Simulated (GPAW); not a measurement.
# GaP: Miller's-rule estimate of χ⁽²⁾_xyz and the coherence length for a 0.4963 eV pump

Zinc-blende GaP is a strong frequency doubler, but its cubic symmetry leaves it without birefringence, so the harmonic and its source cannot be kept in step by turning the crystal. A designer needs both the non-linear coefficient at the working wavelength and the distance over which the harmonic grows. Miller's rule carries a low-frequency coefficient to the pump using linear dielectric constants alone.

## An electron in a lopsided well

Let each electron be bound by a slightly asymmetric spring, without damping:

ẍ + ω₀²x + ax² = −eE/m

The field is E(t) = E_ω e^(−iωt) + c.c., and D(ω) = ω₀² − ω². For weak anharmonicity the equation is solved order by order:

x⁽¹⁾(ω) = −(e/m) E_ω / D(ω)

x⁽²⁾(2ω) = −a [x⁽¹⁾(ω)]² / D(2ω)

With N electrons per volume, the polarisation −Nex gives

χ⁽¹⁾(ω) = Ne² / [ε₀m D(ω)]

χ⁽²⁾ = Ne³a / [ε₀m² D(2ω) D(ω)²]

Every resonant denominator in χ⁽²⁾ also occurs in a linear susceptibility. Dividing them out leaves

Δ = χ⁽²⁾ / [χ⁽¹⁾(2ω) χ⁽¹⁾(ω)²] = ε₀²ma / (N²e³)

which doesn't depend on frequency. In a crystal each linear factor belongs to its own axis. In GaP the three axes are equivalent, and χ⁽¹⁾ = ε − 1 throughout. Carrying the rule over to a solid assumes that one effective resonance serves both the linear and the second-order response.

| quantity | symbol | value | unit | origin |
| --- | --- | --- | --- | --- |
| k-point mesh, second-harmonic calculation | k | 10×10×10 | – | setting of the run |
| k-point mesh, linear response | k' | 16×16×16 | – | setting of the run |
| broadening in the second-harmonic sum | η | 0.1 | eV | setting of the run |
| bands in that sum | N_b | 14 | – | setting of the run |
| origin of the cell | cell | measured (diffraction) | – | structure |
| least direct gap on the mesh | E_g^dir | 2.019 | eV | computed [1] |
| low pump photon energy | E_0 | 0.0500 | eV | computed [2] |
| χ⁽²⁾_xyz there | χ^(2)(E_0) | −112.1 | pm/V | computed [2] |
| pump photon energy | E | 0.4963 | eV | chosen condition |
| ε₁ at 2E₀, without local fields | ε_(2E₀) | 10.18 | – | computed [3] |
| ε₁ at E₀, without local fields | ε_(E₀) | 10.18 | – | computed [3] |
| ε₁ at 2E, without local fields | ε_(2E) | 10.72 | – | computed [3] |
| ε₁ at E, without local fields | ε_(E) | 10.30 | – | computed [3] |

[1] Computed: GPAW 26.7.0, DFT, RPBE, plane-wave PAW (GPAW data sets), scalar-relativistic, bands on a dense mesh at fixed density.

[2] Computed: GPAW 26.7.0, DFT, RPBE, plane-wave PAW (GPAW data sets), scalar-relativistic, independent-particle second-harmonic generation.

[3] Computed: GPAW 26.7.0, DFT, RPBE, plane-wave PAW (GPAW data sets), scalar-relativistic, linear-response TDDFT, optical limit.

Constants: hc = 1239.8 eV nm.

The low-energy point, E₀ = 0.0500 eV, stands for the electronic response with the ions held still. A real crystal would also respond through its lattice vibrations there.

## Fixing Δ at low energy

The product of the linear susceptibilities is

P₀ = (10.18 − 1) × (10.18 − 1) × (10.18 − 1) = 773.6

and Miller's coefficient follows:

Δ = χ⁽²⁾(E₀)/P₀ = (−112.1 pm/V)/773.6 = −0.1449 pm/V

The sign depends on which way the crystal axes are drawn relative to the Ga–P bond, and it passes unchanged through the rest of the working.

## Moving to the pump

At E = 0.4963 eV the harmonic factor uses ε(2E), and the two pump factors use ε(E):

P = (10.72 − 1) × (10.30 − 1) × (10.30 − 1) = 840.7

χ⁽²⁾(E) = ΔP = (−0.1449 pm/V) × 840.7 = −121.8 pm/V

P/P₀ = 840.7/773.6 = 1.087

In the d convention, d = χ⁽²⁾/2:

d = (−121.8 pm/V)/2 = −60.9 pm/V

The oscillator shows where the growth comes from. Well below resonance, 1/D(ω) rises as 1 + ω²/ω₀². The harmonic factor therefore contributes 4ω²/ω₀² and the two pump factors together 2ω²/ω₀², a total of 6ω²/ω₀². About two thirds of the enhancement comes from the harmonic.

## The coherence length

The harmonic wave slips against its source with

Δk = (4π/λ)(n_2ω − n_ω)

and grows until the slip reaches π:

l_c = π/|Δk| = λ / (4|n_2ω − n_ω|)

The pump wavelength is

λ = hc/E = (1239.8 eV nm)/(0.4963 eV) = 2498 nm

Both photon energies lie below the least direct gap, so absorption is neglected and n = √ε:

n_2ω = √10.72 = 3.274

n_ω = (√10.30 + √10.30)/2 = 3.209

With 1000 nm to the micrometre,

l_c = 2498 nm / (4 × |3.274 − 3.209|) = 2498 nm / 0.2600 = 9.6 µm

This length rests on a small difference: one unit in the last digit of either ε moves it by rather more than 2 per cent. For the real crystal a larger error is likely. Semilocal functionals such as RPBE usually make gaps too small, which exaggerates the dispersion and shortens l_c.

The index is the same for every polarisation, so the length also holds in a geometry that can radiate. One such geometry has the beam along [1−10], the pump polarised along [110] and the harmonic along [001]. It uses χ⁽²⁾_zxy, which equals χ⁽²⁾_xyz by symmetry. Pump fields purely along y and z in a single beam along x would drive a longitudinal polarisation, which sends no harmonic forward.

## How far the estimate can be trusted

Most of the predicted χ⁽²⁾ is inherited from the low-energy value that fixed Δ. The enhancement is the real test of the rule, and its main weakness is the single resonance.

A sum over states for χ⁽²⁾ contains more energy denominators than the linear response, so transitions near the gap should weigh more heavily. The harmonic already stands at about half the least direct gap. If the effective resonance for χ⁽²⁾ lay a third lower than for χ⁽¹⁾, the growth, which goes as 1/ω₀², would slightly more than double. This argues for a wider margin towards stronger enhancement.

A smaller margin is needed on the other side. Second-order contributions carry both signs and can partly cancel, and the two responses were sampled on different k-point meshes. Together these might remove about half of the growth.

## Committed values

For the independent-particle sum over states at the pump energy:

- **χ⁽²⁾_xyz = −122 pm/V**, with a margin of 15 pm/V towards larger magnitude and 5 pm/V towards smaller.
- **Enhancement over the low-frequency value = 1.09**, with a margin of 0.13 upwards and 0.04 downwards.

## The bar held, but the growth was missed

| quantity | model | reference value | unit | model less reference |
| --- | --- | --- | --- | --- |
| χ⁽²⁾ at the pump, against the sum over states at that frequency | −121.8 | −128.0 (a) | pm/V | +6.2 (+4.8 %) |
| enhancement over the low-frequency value | 1.087 | 1.141 (a) | – | −0.054 (−4.7 %) |

(a) Full calculation, as in [2].

Both values fall inside their margins, though this counts as one success, since estimate and reference start from the same χ⁽²⁾(E₀). That shared start also flatters the rule. Of the growth itself, about 0.14 in the sum over states, Miller's rule delivers 0.087, roughly three fifths. The upward margin of 0.13 was wider than the whole predicted growth, so holding it was no great feat.

The direction of the miss was argued beforehand: the second-order response weighs the lowest transitions more heavily than the linear response does. In the oscillator's terms, an effective resonance about a fifth lower for χ⁽²⁾ than for χ⁽¹⁾ would account for the missing growth. I widened the bar for this effect but left the central value at the bare rule, where it should have been shifted upwards. The cancellations I allowed for on the other side did not prevail.

I also judged transparency by the wrong gap. GaP has an indirect gap, lower than the direct one, and absorption begins there. The harmonic still lies well below it, so neglecting absorption stands.

## What limits the numbers for a real crystal

The agreement tests the rule within one electronic model. Semilocal bands put the gap too low, which makes both χ⁽²⁾ and its dispersion too large, and the comparison cannot reveal an error common to both sides.

For the size of χ⁽²⁾ at the pump, the limiting input is therefore χ⁽²⁾(E₀), which also converges slowly with the k-point mesh. The result is proportional to it: a starting value a tenth too large gives a prediction a tenth too large, while the enhancement stays unchanged.

The coherence length is limited instead by the index difference, to which it is inversely proportional. If the true difference is a tenth smaller, l_c is about a tenth longer. The 9.6 µm found here implies a first-order quasi-phase-matching period of about 19 µm, twice l_c. With the dispersion exaggerated, a real crystal should need a longer one, so a grating should be designed from measured indices.

Wall times in the study that this comes from, which may hold more runs than are used here (GPAW, RPBE, GaP, 2 atoms, cutoff 500 eV), on shared hosts:

| run | k-mesh | local-field cutoff | hardware | wall time |
| --- | --- | --- | --- | --- |
| SCF | 7×7×7 | – | 1 thread of Arm Neoverse V2 | 3.1 s |
| SCF | 7×7×7 | – | 1 thread of AMD EPYC 9R45 (Zen 5) | 2.2 s |
| states at fixed density | 16×16×16 | – | 1 thread of Arm Neoverse V2 | 31 s |
| states at fixed density | 16×16×16 | – | 1 thread of AMD EPYC 9R45 (Zen 5) | 23 s |
| dielectric function | 16×16×16 | 50 eV | 1 thread of AMD EPYC 9R45 (Zen 5) | 4 s |
| states and momentum matrix elements | 10×10×10 | – | 1 thread of AMD EPYC 9R45 (Zen 5) | 39 s |
| second-harmonic response | 10×10×10 | – | 1 thread of AMD EPYC 9R45 (Zen 5) | 5.3 s |

Each time is that of one step. Some steps read the files of earlier runs, which need not all be listed here.

[Starting structures of one or more of these runs were taken from the Crystallography Open Database.]
